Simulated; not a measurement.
# ZnAu: convergence and level of theory in optics

Settings are changed, step by step, from a base run on ZnAu.

Program: an electronic-structure code. Level of theory: DFT, PBE, plane-wave PAW, default files, scalar-relativistic, independent-particle optical response without local fields. Results are calculated unless marked as measured.

This is a report of a sequence of runs, with most program output left out.

## 1. Starting point

Symmetry: Pm-3m, No. 221, cubic system. The conventional cell has a = 3.147 Å, b = 3.147 Å, c = 3.147 Å, α = 90.00°, β = 90.00°, γ = 90.00°. Au has 8 Zn at 2.73 Å nearest. Nearest to Zn lie 8 Au at 2.73 Å. Farther neighbours are not listed.

## 2. Spectrum

With the density converged, the vertical transitions are summed over the zone.

File input.yaml:

```yaml
crystal:
  lattice:
    - [3.147, 0.0, 0.0]
    - [0.0, 3.147, 0.0]
    - [0.0, 0.0, 3.147]
  atoms:
    - { symbol: Au, position: [0.0, 0.0, 0.0] }
    - { symbol: Zn, position: [0.5, 0.5, 0.5] }
kpoints:
  mp_grid: { grid: [9, 9, 9] }
scf:
  occupations: { method: fermi_dirac, width: 0.05 }
hamiltonian:
  xc: pbe
  pseudopotentials: { kind: paw }
output:
  optics:
    e_range: [0, 20]
    de: 0.05
    sigma: 0.15
    drude_damping: 0.05
    nscf_kmesh: { grid: [12, 12, 12] }
    bands: { spectra_wanted_up_to: 20 }
```

Command:

```console
> dft run input.yaml --threads 4 --pin off --max-ram 8192MiB --backend cpu --events-out ev --progress --plain --runs-dir out
```

Elapsed: 15 s, on 4 threads of Intel Xeon Platinum 8488C (Sapphire Rapids), shared host; peak memory 1.1 GiB.

This step gave:

```
main peak of the optical conductivity above 1 eV, first axis : 7.839 eV
Drude plasma energy, first axis                              : 9.449 eV
bands summed                                                 : 36
spectra valid up to                                          : 32.34 eV
program's estimate of the k-sum error in Im epsilon          : 0.26 %
electrons in the f-sum                                       : 17.61
```

Table of Im ε, any direction by photon energy; read off at these points:

| photon energy (eV) | Im ε, any direction |
| --- | --- |
| 0.50 | 47.2 |
| 1.00 | 12.5 |
| 1.50 | 5.58 |
| 2.00 | 13.1 |
| 2.20 | 13.9 |
| 2.50 | 13.0 |
| 3.00 | 8.94 |
| 3.50 | 4.66 |
| 4.00 | 3.90 |
| 4.50 | 4.11 |
| 5.00 | 3.48 |
| 5.50 | 3.65 |
| 6.00 | 3.80 |
| 6.50 | 3.75 |
| 7.00 | 3.88 |
| 7.50 | 4.25 |
| 7.80 | 5.00 |
| 8.00 | 4.46 |
| 8.50 | 3.61 |
| 9.00 | 3.39 |
| 9.50 | 2.91 |
| 10.00 | 2.64 |
| 10.50 | 2.36 |
| 11.00 | 2.12 |
| 11.50 | 1.95 |
| 12.00 | 1.85 |
| 12.50 | 1.85 |
| 13.00 | 1.86 |
| 13.50 | 1.84 |
| 14.00 | 1.75 |
| 14.50 | 1.90 |
| 15.00 | 1.59 |
| 15.50 | 1.74 |
| 16.00 | 1.79 |
| 16.50 | 1.90 |
| 17.00 | 1.69 |
| 17.50 | 1.61 |
| 18.00 | 1.26 |
| 18.50 | 1.19 |
| 19.00 | 1.14 |
| 19.50 | 1.07 |
| 20.00 | 1.05 |

The most distinct maxima of the Im ε, any direction lie at 2.20 and 7.80 eV, the highest at 2.2 eV. 

## 3. Functional LDA

Another local or semilocal functional on the same cell shows how much of the result is the choice of functional.

This step: DFT, LDA, plane-wave PAW, default files, scalar-relativistic, independent-particle optical response without local fields.

input.yaml: that of step 2 with these lines changed.

```diff
@@ -13,3 +13,3 @@
 hamiltonian:
-  xc: pbe
+  xc: lda
   pseudopotentials: { kind: paw }
```

It took 15 s on 4 threads; peak memory 1.1 GiB.

Read-outs, printed or worked out from the files:

| Quantity | Value |
| --- | --- |
| main peak of the optical conductivity above 1 eV, first axis | 7.669 eV |
| Drude plasma energy, first axis | 9.442 eV |
| spectra valid up to | 32.36 eV |
| electrons in the f-sum | 17.67 |

The runs together. Table of Im ε by photon energy; read off at these points:

| photon energy (eV) | base run | functional LDA |
| --- | --- | --- |
| 0.50 | 47.2 | 47.1 |
| 1.00 | 12.5 | 12.9 |
| 1.50 | 5.58 | 6.14 |
| 2.00 | 13.1 | 13.9 |
| 2.10 | 13.8 | 14.3 |
| 2.20 | 13.9 | 14.2 |
| 2.50 | 13.0 | 13.0 |
| 3.00 | 8.94 | 8.02 |
| 3.50 | 4.66 | 4.52 |
| 4.00 | 3.90 | 3.95 |
| 4.50 | 4.11 | 4.07 |
| 5.00 | 3.48 | 3.54 |
| 5.50 | 3.65 | 3.82 |
| 6.00 | 3.80 | 3.96 |
| 6.50 | 3.75 | 3.92 |
| 7.00 | 3.88 | 4.12 |
| 7.50 | 4.25 | 4.84 |
| 7.80 | 5.00 | 4.82 |
| 8.00 | 4.46 | 3.94 |
| 8.50 | 3.61 | 3.70 |
| 9.00 | 3.39 | 3.28 |
| 9.50 | 2.91 | 2.86 |
| 10.00 | 2.64 | 2.60 |
| 10.50 | 2.36 | 2.32 |
| 11.00 | 2.12 | 2.10 |
| 11.50 | 1.95 | 1.93 |
| 12.00 | 1.85 | 1.82 |
| 12.50 | 1.85 | 1.84 |
| 13.00 | 1.86 | 1.86 |
| 13.50 | 1.84 | 1.85 |
| 14.00 | 1.75 | 1.80 |
| 14.50 | 1.90 | 1.70 |
| 15.00 | 1.59 | 1.57 |
| 15.50 | 1.74 | 1.73 |
| 16.00 | 1.79 | 1.83 |
| 16.50 | 1.90 | 1.96 |
| 17.00 | 1.69 | 1.69 |
| 17.50 | 1.61 | 1.61 |
| 18.00 | 1.26 | 1.24 |
| 18.50 | 1.19 | 1.19 |
| 19.00 | 1.14 | 1.12 |
| 19.50 | 1.07 | 1.06 |
| 20.00 | 1.05 | 1.03 |

The conductivity's main peak above 1 eV goes from 7.84 to 7.67 eV and the Drude plasma energy along the first axis hardly moves (9.449 to 9.442 eV), at about the same cost.

## 4. Functional r2SCAN

r2SCAN is a meta-GGA; through the kinetic-energy density it tends to open gaps somewhat over a GGA.

This step: DFT, r2SCAN, plane-wave PAW, default files, scalar-relativistic, independent-particle optical response without local fields.

input.yaml: that of step 3 with these lines changed.

```diff
@@ -13,3 +13,3 @@
 hamiltonian:
-  xc: lda
+  xc: r2scan
   pseudopotentials: { kind: paw }
```

Run time: 19 s. Hardware: 4 threads; peak memory 1.1 GiB; 71 s of CPU time.

Read-outs, printed or worked out from the files:

| Item | Value |
| --- | --- |
| main peak of the optical conductivity above 1 eV, first axis | 8.508 eV |
| Drude plasma energy, first axis | 9.667 eV |
| spectra valid up to | 33.76 eV |
| electrons in the f-sum | 18.26 |

The runs together. Im ε against photon energy; read off at these points:

| photon energy (eV) | base run | functional r2SCAN |
| --- | --- | --- |
| 0.50 | 47.2 | 45.9 |
| 1.00 | 12.5 | 17.3 |
| 1.50 | 5.58 | 5.95 |
| 2.00 | 13.1 | 10.9 |
| 2.20 | 13.9 | 13.5 |
| 2.30 | 13.8 | 13.7 |
| 2.50 | 13.0 | 13.3 |
| 3.00 | 8.94 | 10.7 |
| 3.50 | 4.66 | 4.73 |
| 4.00 | 3.90 | 3.56 |
| 4.50 | 4.11 | 3.62 |
| 5.00 | 3.48 | 3.64 |
| 5.50 | 3.65 | 3.15 |
| 6.00 | 3.80 | 3.34 |
| 6.50 | 3.75 | 3.37 |
| 7.00 | 3.88 | 3.33 |
| 7.50 | 4.25 | 3.40 |
| 7.80 | 5.00 | 3.56 |
| 8.00 | 4.46 | 3.69 |
| 8.50 | 3.61 | 4.29 |
| 9.00 | 3.39 | 3.34 |
| 9.50 | 2.91 | 3.27 |
| 10.00 | 2.64 | 2.78 |
| 10.50 | 2.36 | 2.54 |
| 11.00 | 2.12 | 2.27 |
| 11.50 | 1.95 | 2.05 |
| 12.00 | 1.85 | 1.88 |
| 12.50 | 1.85 | 1.77 |
| 13.00 | 1.86 | 1.76 |
| 13.50 | 1.84 | 1.74 |
| 14.00 | 1.75 | 1.77 |
| 14.50 | 1.90 | 1.63 |
| 15.00 | 1.59 | 1.66 |
| 15.50 | 1.74 | 1.67 |
| 16.00 | 1.79 | 1.71 |
| 16.50 | 1.90 | 1.59 |
| 17.00 | 1.69 | 1.74 |
| 17.50 | 1.61 | 1.80 |
| 18.00 | 1.26 | 1.49 |
| 18.50 | 1.19 | 1.46 |
| 19.00 | 1.14 | 1.18 |
| 19.50 | 1.07 | 1.15 |
| 20.00 | 1.05 | 1.06 |

The conductivity's main peak above 1 eV goes from 7.84 to 8.51 eV and the Drude plasma energy along the first axis goes from 9.45 to 9.67 eV, at about the same cost.

## 5. Spin-orbit coupling

Does spin-orbit coupling matter here? It needs spinor wave functions, so it costs several times more.

This step: DFT, PBE, plane-wave PAW, default files, with spin-orbit coupling, independent-particle optical response without local fields.

input.yaml: that of step 4 with these lines changed.

```diff
@@ -13,4 +13,7 @@
 hamiltonian:
-  xc: r2scan
-  pseudopotentials: { kind: paw }
+  xc: pbe
+  pseudopotentials: { kind: paw_fr }
+magnetization:
+  noncollinear: true
+  spin_orbit: true
 output:
```

Elapsed: 52 s, on 4 threads; peak memory 1.6 GiB.

Read-outs, printed or worked out from the files:

- main peak of the optical conductivity above 1 eV, first axis: 8.242 eV
- Drude plasma energy, first axis: 9.222 eV
- bands summed: 71
- spectra valid up to: 32.34 eV
- program's estimate of the k-sum error in Im epsilon: 0.49 %
- electrons in the f-sum: 17.38

The runs together. Im ε against photon energy; read off at these points:

| photon energy (eV) | base run | spin-orbit coupling |
| --- | --- | --- |
| 0.50 | 47.2 | 40.4 |
| 1.00 | 12.5 | 16.2 |
| 1.50 | 5.58 | 5.93 |
| 2.00 | 13.1 | 12.4 |
| 2.20 | 13.9 | 13.7 |
| 2.50 | 13.0 | 13.0 |
| 3.00 | 8.94 | 8.81 |
| 3.50 | 4.66 | 5.32 |
| 4.00 | 3.90 | 4.68 |
| 4.50 | 4.11 | 4.58 |
| 5.00 | 3.48 | 4.29 |
| 5.50 | 3.65 | 3.76 |
| 6.00 | 3.80 | 4.03 |
| 6.50 | 3.75 | 3.92 |
| 7.00 | 3.88 | 4.13 |
| 7.50 | 4.25 | 4.40 |
| 7.80 | 5.00 | 4.11 |
| 8.00 | 4.46 | 3.99 |
| 8.50 | 3.61 | 3.73 |
| 9.00 | 3.39 | 3.25 |
| 9.50 | 2.91 | 2.89 |
| 10.00 | 2.64 | 2.63 |
| 10.50 | 2.36 | 2.38 |
| 11.00 | 2.12 | 2.16 |
| 11.50 | 1.95 | 1.97 |
| 12.00 | 1.85 | 1.86 |
| 12.50 | 1.85 | 1.84 |
| 13.00 | 1.86 | 1.90 |
| 13.50 | 1.84 | 1.78 |
| 14.00 | 1.75 | 1.76 |
| 14.50 | 1.90 | 1.84 |
| 15.00 | 1.59 | 1.73 |
| 15.50 | 1.74 | 1.74 |
| 16.00 | 1.79 | 1.72 |
| 16.50 | 1.90 | 1.65 |
| 17.00 | 1.69 | 1.65 |
| 17.50 | 1.61 | 1.57 |
| 18.00 | 1.26 | 1.36 |
| 18.50 | 1.19 | 1.30 |
| 19.00 | 1.14 | 1.15 |
| 19.50 | 1.07 | 1.01 |
| 20.00 | 1.05 | 0.983 |

The conductivity's main peak above 1 eV goes from 7.84 to 8.24 eV and the Drude plasma energy along the first axis goes from 9.45 to 9.22 eV, at 3.4 times the base run's time.

## 6. Cost and result

Times are for 4 threads of Intel Xeon Platinum 8488C (Sapphire Rapids), shared host. Results by setting:

| no. | run | Drude plasma energy, first axis (eV) | main peak of the optical conductivity above 1 eV, first axis (eV) | time | memory (GiB) |
| --- | --- | --- | --- | --- | --- |
| 1 | spectrum | 9.449 | 7.839 | 15 s | 1.1 |
| 2 | functional LDA | 9.442 | 7.669 | 15 s | 1.1 |
| 3 | functional r2SCAN | 9.667 | 8.508 | 19 s | 1.1 |
| 4 | spin-orbit coupling | 9.222 | 8.242 | 52 s | 1.6 |

## 7. Outcome

| Property | Result |
| --- | --- |
| main peak of the optical conductivity above 1 eV, first axis | 7.84 eV |
| Drude plasma energy, first axis | 9.45 eV |

In words: The Drude plasma energy along the first axis moves most in “spin-orbit coupling” (-2 %) and “functional r2SCAN” (+2 %). It changes by under 1 % in “functional LDA”. Along x the bare Drude plasma energy is 9.4 eV; Re ε first rises through zero at 5.73 eV, far lower, because interband transitions screen the carriers. Im ε is 3.8 there, so the loss peak at that energy is weak. Across the runs of step 6 the Drude plasma energy, first axis runs from 9.22 eV (spin-orbit coupling) to 9.67 eV (functional r2SCAN), while the wall time spans a factor of 3.5. In the base run ε includes the program's bounded estimate of what the bands above those summed add. The carriers' damping of 0.05 eV is typed, not computed; at 0.8 eV the carriers give 32 % of Im ε along the first axis; the rest comes from the sum over bands, which at low energy also holds close bands and the noise of the mesh. Spin-orbit coupling is left out of the base run although heavy atoms are present. The Fermi-Dirac width of 0.05 eV acts as an electron temperature of 580 K in the carriers' term.

[Logs are printed without paths, hosts, clocks, repeated set-up lines and the standing remarks that a program may print on its own settings, such as how far it seeks lower states.]

[Hosts, paths, dates, database ids (printed as entryN), source tags and the programs' standing remarks are cut or masked in the printed files.]
